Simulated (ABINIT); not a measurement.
# A GW chain in ABINIT: CaF2 (Fluorite)

Wanted: ground state, empty states, screening and self-energy for CaF2 (Fluorite).

Program: ABINIT 10.8.3. Level of theory: PBE and many-body steps on it, plane waves. Results are calculated unless marked as measured.

This is a report of a sequence of runs, with most program output left out.

### Step 1. Set-up

It takes space group Fm-3m (No. 225, cubic). Conventional cell: a = 5.462 Å, b = 5.462 Å, c = 5.462 Å, α = 90.00°, β = 90.00°, γ = 90.00°. Ca has 8 F at 2.37 Å nearest. Nearest to F lie 4 Ca at 2.37 Å. Farther neighbours and most contacts between anions are not listed.

The cell and positions come from the Crystallography Open Database and are kept as given unless a step says otherwise.

### Step 2. Ground state

This step: ABINIT 10.8.3; DFT, PBE, plane waves, norm-conserving pseudopotentials.

The ground-state density comes first.

run.abi

```
acell 3*1.0 Angstrom
rprim 
  -0.000000000000 2.731000000000 2.731000000000
  2.731000000000 0.000000000000 2.731000000000
  2.731000000000 2.731000000000 -0.000000000000
ntypat 2
znucl 20 9
natom 3
typat 1 2 2
xred 
  0.000000000000 0.000000000000 0.000000000000
  0.250000000000 0.250000000000 0.250000000000
  0.750000000000 0.750000000000 0.750000000000
pp_dirpath "pseudos"
pseudos "Ca.upf, F.upf"
ecut 36
ngkpt 6 6 6
nshiftk 1
shiftk 0 0 0
kptopt 1
chksymbreak 0
nband 17
occopt 1
tolvrs 1e-10
nstep 60
prtwf 0
optforces 0
optstress 0
indata_prefix "in"
outdata_prefix "out"
tmpdata_prefix "tmp"
```

The run is started by

```sh
> OMP_NUM_THREADS=1 mpirun -n 8 abinit run.abi > log
```

Elapsed: 4.2 s, on 8 MPI ranks of Intel Xeon 6975P-C (Granite Rapids), shared host; peak memory 0.65 GiB.

Numbers from this step:

```
total energy               : -2402.3501 eV
gap                        : 7.332 eV
k of the valence top       : 0.5, 0.5, 0
k of the conduction bottom : 0, 0, 0
least direct gap           : 7.585 eV
```

The gap is indirect, with the least direct gap 0.25 eV higher.

### Step 3. Bands along the symmetry lines

The cheap functional maps the bands first; the places of the edges decide which points the dearer methods must see.

run.abi

```
acell 3*1.0 Angstrom
rprim 
  -0.000000000000 2.731000000000 2.731000000000
  2.731000000000 0.000000000000 2.731000000000
  2.731000000000 2.731000000000 -0.000000000000
ntypat 2
znucl 20 9
natom 3
typat 1 2 2
xred 
  0.000000000000 0.000000000000 0.000000000000
  0.250000000000 0.250000000000 0.250000000000
  0.750000000000 0.750000000000 0.750000000000
pp_dirpath "pseudos"
pseudos "Ca.upf, F.upf"
ecut 36
iscf -2
irdden 1
kptopt 0
nkpt 50
kpt 
  0.00000000 0.00000000 0.00000000
  0.06250000 0.00000000 0.06250000
  0.12500000 0.00000000 0.12500000
  0.18750000 0.00000000 0.18750000
  0.25000000 0.00000000 0.25000000
  0.31250000 0.00000000 0.31250000
  0.37500000 0.00000000 0.37500000
  0.43750000 0.00000000 0.43750000
  0.50000000 0.00000000 0.50000000
  0.51562500 0.03125000 0.51562500
  0.53125000 0.06250000 0.53125000
  0.54687500 0.09375000 0.54687500
  0.56250000 0.12500000 0.56250000
  0.57812500 0.15625000 0.57812500
  0.59375000 0.18750000 0.59375000
  0.60937500 0.21875000 0.60937500
  0.62500000 0.25000000 0.62500000
  0.37500000 0.37500000 0.75000000
  0.32812500 0.32812500 0.65625000
  0.28125000 0.28125000 0.56250000
  0.23437500 0.23437500 0.46875000
  0.18750000 0.18750000 0.37500000
  0.14062500 0.14062500 0.28125000
  0.09375000 0.09375000 0.18750000
  0.04687500 0.04687500 0.09375000
  0.00000000 0.00000000 0.00000000
  0.06250000 0.06250000 0.06250000
  0.12500000 0.12500000 0.12500000
  0.18750000 0.18750000 0.18750000
  0.25000000 0.25000000 0.25000000
  0.31250000 0.31250000 0.31250000
  0.37500000 0.37500000 0.37500000
  0.43750000 0.43750000 0.43750000
  0.50000000 0.50000000 0.50000000
  0.50000000 0.46875000 0.53125000
  0.50000000 0.43750000 0.56250000
  0.50000000 0.40625000 0.59375000
  0.50000000 0.37500000 0.62500000
  0.50000000 0.34375000 0.65625000
  0.50000000 0.31250000 0.68750000
  0.50000000 0.28125000 0.71875000
  0.50000000 0.25000000 0.75000000
  0.50000000 0.21875000 0.71875000
  0.50000000 0.18750000 0.68750000
  0.50000000 0.15625000 0.65625000
  0.50000000 0.12500000 0.62500000
  0.50000000 0.09375000 0.59375000
  0.50000000 0.06250000 0.56250000
  0.50000000 0.03125000 0.53125000
  0.50000000 0.00000000 0.50000000
istwfk *1
nband 19
nbdbuf 2
tolwfr 1e-08
nstep 40
prtwf 0
prtvol 0
indata_prefix "in"
outdata_prefix "out"
tmpdata_prefix "tmp"
```

Run time: 5.7 s. Hardware: 8 MPI ranks; peak memory 0.62 GiB.

Numbers from this step:

```yaml
gap: 7.332 eV
k_of_the_valence_top: 0.5, 0, 0.5
k_of_the_conduction_bottom: 0, 0, 0
least_direct_gap: 7.585 eV
```

The gap is 7.332 eV, as in the run before at this level.

The electronic bands at the labelled points (eV, zero at the top of the highest filled band):

| point | band 9 | band 10 | band 11 | band 12 | band 13 | band 14 | band 15 | band 16 |
| --- | --- | --- | --- | --- | --- | --- | --- | --- |
| Γ | -2.09 | -0.25 | -0.25 | -0.25 | 7.33 | 9.19 | 9.19 | 11.23 |
| halfway | -1.60 | -1.13 | -0.25 | -0.25 | 8.63 | 9.51 | 9.61 | 10.51 |
| X | -1.64 | -0.36 | -0.36 | 0.00 | 8.14 | 9.54 | 10.10 | 10.88 |
| halfway | -1.60 | -0.43 | -0.38 | -0.02 | 8.22 | 9.59 | 10.02 | 10.67 |
| U | -1.49 | -0.64 | -0.44 | -0.10 | 8.40 | 9.73 | 9.83 | 10.36 |
| jump to K | -1.49 | -0.64 | -0.44 | -0.10 | 8.40 | 9.73 | 9.83 | 10.36 |
| halfway | -1.33 | -1.17 | -0.80 | -0.22 | 8.82 | 9.29 | 9.58 | 10.57 |
| Γ | -2.09 | -0.25 | -0.25 | -0.25 | 7.33 | 9.19 | 9.19 | 11.23 |
| halfway | -1.67 | -0.81 | -0.50 | -0.50 | 8.63 | 9.30 | 9.30 | 10.85 |
| L | -1.28 | -1.23 | -0.83 | -0.83 | 9.40 | 9.40 | 9.77 | 10.77 |
| halfway | -1.26 | -0.96 | -0.49 | -0.42 | 8.75 | 9.58 | 9.88 | 10.33 |
| W | -1.03 | -1.03 | -0.27 | -0.09 | 8.47 | 9.76 | 9.95 | 9.95 |
| halfway | -1.47 | -0.56 | -0.32 | -0.04 | 8.29 | 9.64 | 9.95 | 10.48 |
| X | -1.64 | -0.36 | -0.36 | 0.00 | 8.14 | 9.54 | 10.10 | 10.88 |

### Step 4. Empty states on the mesh, 4×4×4 mesh, 126 bands

The sums over transitions need many empty states on a uniform mesh; this step solves for them.

run.abi

```
acell 3*1.0 Angstrom
rprim 
  -0.000000000000 2.731000000000 2.731000000000
  2.731000000000 0.000000000000 2.731000000000
  2.731000000000 2.731000000000 -0.000000000000
ntypat 2
znucl 20 9
natom 3
typat 1 2 2
xred 
  0.000000000000 0.000000000000 0.000000000000
  0.250000000000 0.250000000000 0.250000000000
  0.750000000000 0.750000000000 0.750000000000
pp_dirpath "pseudos"
pseudos "Ca.upf, F.upf"
ecut 36
ngkpt 4 4 4
nshiftk 1
shiftk 0 0 0
kptopt 1
chksymbreak 0
irdden 1
istwfk *1
nband 126
prtvol 0
optdriver 6
gwr_task "HDIAGO"
paral_kgb 0
occopt 1
indata_prefix "in"
outdata_prefix "out"
tmpdata_prefix "tmp"
```

It took 13 s on 8 MPI ranks; peak memory 4 GiB; 1.7 min of CPU time.

This step gave:

* gap: 7.332 eV
* k of the valence top: 0.5, 0.5, 0
* k of the conduction bottom: 0, 0, 0
* least direct gap: 7.585 eV
* k points computed: 8
* lowest point of the top converged band, above the valence top: 99.7448 eV

On this mesh the gap is 7.332 eV.

### Step 5. Screening, 4×4×4 mesh, 118 bands, screening to 163.3 eV

The RPA dielectric matrix is built and inverted for each q.

This step: RPA screening on PBE, plane waves, norm-conserving pseudopotentials.

run.abi: that of step 4 with these lines changed.

```diff
@@ -21,10 +21,11 @@
 chksymbreak 0
-irdden 1
 istwfk *1
-nband 126
-prtvol 0
-optdriver 6
-gwr_task "HDIAGO"
-paral_kgb 0
 occopt 1
+irdwfk 1
+optdriver 3
+nband 118
+ecuteps 6
+inclvkb 2
+awtr 1
+symchi 1
 indata_prefix "in"
```

Elapsed: 11 s, on 8 MPI ranks; peak memory 1.4 GiB; 85 s of CPU time.

This step gave:

```
ε∞ with local fields, on this mesh, along the program's q direction : 2.180
the same without local fields                                       : 2.362
plasma frequency                                                    : 28.50 eV
plane waves in the screening matrix                                 : 181
```

Local fields lower ε∞ by 8 %. On a Γ-centred mesh this coarse the value itself is usually too large, while a short band sum pulls it down.

### Step 6. Self-energy, 4×4×4 mesh, 118 bands, screening to 163.3 eV

The self-energy is evaluated for the states that the input lists, and the levels follow from it, in one-shot runs by the linearised quasiparticle equation.

This step: G0W0 on PBE, plane waves, norm-conserving pseudopotentials.

run.abi: that of step 5 with these lines changed.

```diff
@@ -24,8 +24,17 @@
 irdwfk 1
-optdriver 3
+optdriver 4
 nband 118
+gwcalctyp 0
+ecutsigx 36
+symsigma 1
+nkptgw 2
+kptgw 
+  0.5000000000 0.5000000000 0.0000000000
+  0.0000000000 0.0000000000 0.0000000000
+bdgw 
+  10 14
+  10 15
 ecuteps 6
-inclvkb 2
-awtr 1
-symchi 1
+irdscr 1
+ppmodel 1
 indata_prefix "in"
```

Run time: 4.3 s. Hardware: 8 MPI ranks; peak memory 1.2 GiB.

Numbers from this step:

```
G0W0 gap on the points computed              : 10.27 eV
starting gap on the mesh                     : 7.332 eV
k of the valence top                         : 0.5, 0.5, 0
k of the conduction bottom                   : 0, 0, 0
Z at the valence top                         : 0.816
Z at the conduction bottom                   : 0.891
least direct G0W0 gap on the computed points : 10.59 eV
```

The gap on the mesh goes from 7.33 eV to 10.27 eV, a correction of +2.94 eV.

Limits: finite bands, cutoff and mesh; coarse k mesh. v1 is the top filled band, c1 the lowest empty one. Levels before and after the correction, in eV, zero at the valence-band top of each column:

|  | conduction bottom | valence top |
| --- | --- | --- |
| Kohn-Sham | 7.33 | 0.00 |
| G0W0 | 10.27 | 0.00 |

|  | level | energy (eV) |
| --- | --- | --- |
| Kohn-Sham | (0.5 0.5 0) v3-v2 | -0.358 |
| Kohn-Sham | (0.5 0.5 0) v1 | 0.000 |
| Kohn-Sham | (0.5 0.5 0) c1 | 8.145 |
| Kohn-Sham | (0.5 0.5 0) c2 | 9.541 |
| Kohn-Sham | Γ v3-v1 | -0.253 |
| Kohn-Sham | Γ c1 | 7.332 |
| Kohn-Sham | Γ c2-c3 | 9.190 |
| G0W0 | (0.5 0.5 0) v3-v2 | -0.411 |
| G0W0 | (0.5 0.5 0) v1 | 0.000 |
| G0W0 | (0.5 0.5 0) c1 | 12.496 |
| G0W0 | (0.5 0.5 0) c2 | 14.736 |
| G0W0 | Γ v3-v1 | -0.322 |
| G0W0 | Γ c1 | 10.268 |
| G0W0 | Γ c2-c3 | 14.346 |

### Step 7. Where the time went

Times are wall times on 8 MPI ranks of Intel Xeon 6975P-C (Granite Rapids), shared host, good to a factor of about two.

| step | time | share | memory (GiB) |
| --- | --- | --- | --- |
| ground state | 4.2 s | 11 % | 0.65 |
| bands along the symmetry lines | 5.7 s | 15 % | 0.62 |
| empty states on the mesh | 13 s | 34 % | 4.0 |
| screening | 11 s | 29 % | 1.4 |
| self-energy | 4.3 s | 11 % | 1.2 |

### Step 8. What came out

* PBE gap: 7.33 eV, indirect
* G0W0 gap on the mesh: 10.27 eV
* GW settings: 4×4×4 mesh, 118 bands, screening to 163.3 eV, Godby-Needs plasmon pole
* known limits: not at the basis limit; coarse k mesh

**Reading.** G0W0 moves the gap on the mesh from 7.33 eV to 10.27 eV (+2.94 eV), with Z of 0.82 and 0.89 at the edges. Local fields lower the RPA ε∞ on this mesh from 2.36 to 2.18; a Γ-centred mesh this coarse tends to raise both, most where the direct gap is narrow, while a short band sum lowers them. Only 2 of the mesh's irreducible points were corrected, so a valley elsewhere could overtake. Bands and cutoff are finite, so the gap is not at the basis limit. The miss can reach some tenths of an eV and take either sign; the mesh is an error of its own. In the G0W0 run levels were corrected at 2 k points alone, so a gap called «on the mesh» is the least over those, and an edge elsewhere would be missed. The 4×4×4 mesh is coarse for this cell, which bears on the long-range parts of exchange and screening.

[Paths, hosts, dates, memory and timing lines, banners, echoed tables and standing remarks are left out of the program output.]

[Logs are printed without paths, hosts, clocks, repeated set-up lines and the standing remarks that a program may print on its own settings, such as how far it seeks lower states.]

[Runs of the session that timed out or met a known fault of the program may be left out.]

[Hosts, paths, dates, database ids (printed as entryN), source tags and the programs' standing remarks are cut or masked in the printed files.]

[G0W0 gaps are taken among the corrected bands and points alone; a level outside them can change the order at an edge.]

[Where the unnamed code stands beside ABINIT at settings called matched, ABINIT's density can come from a denser mesh and the files from another edition; pairs whose starting gaps differed by over 0.03 eV were left out, so agreement reads better than it is.]
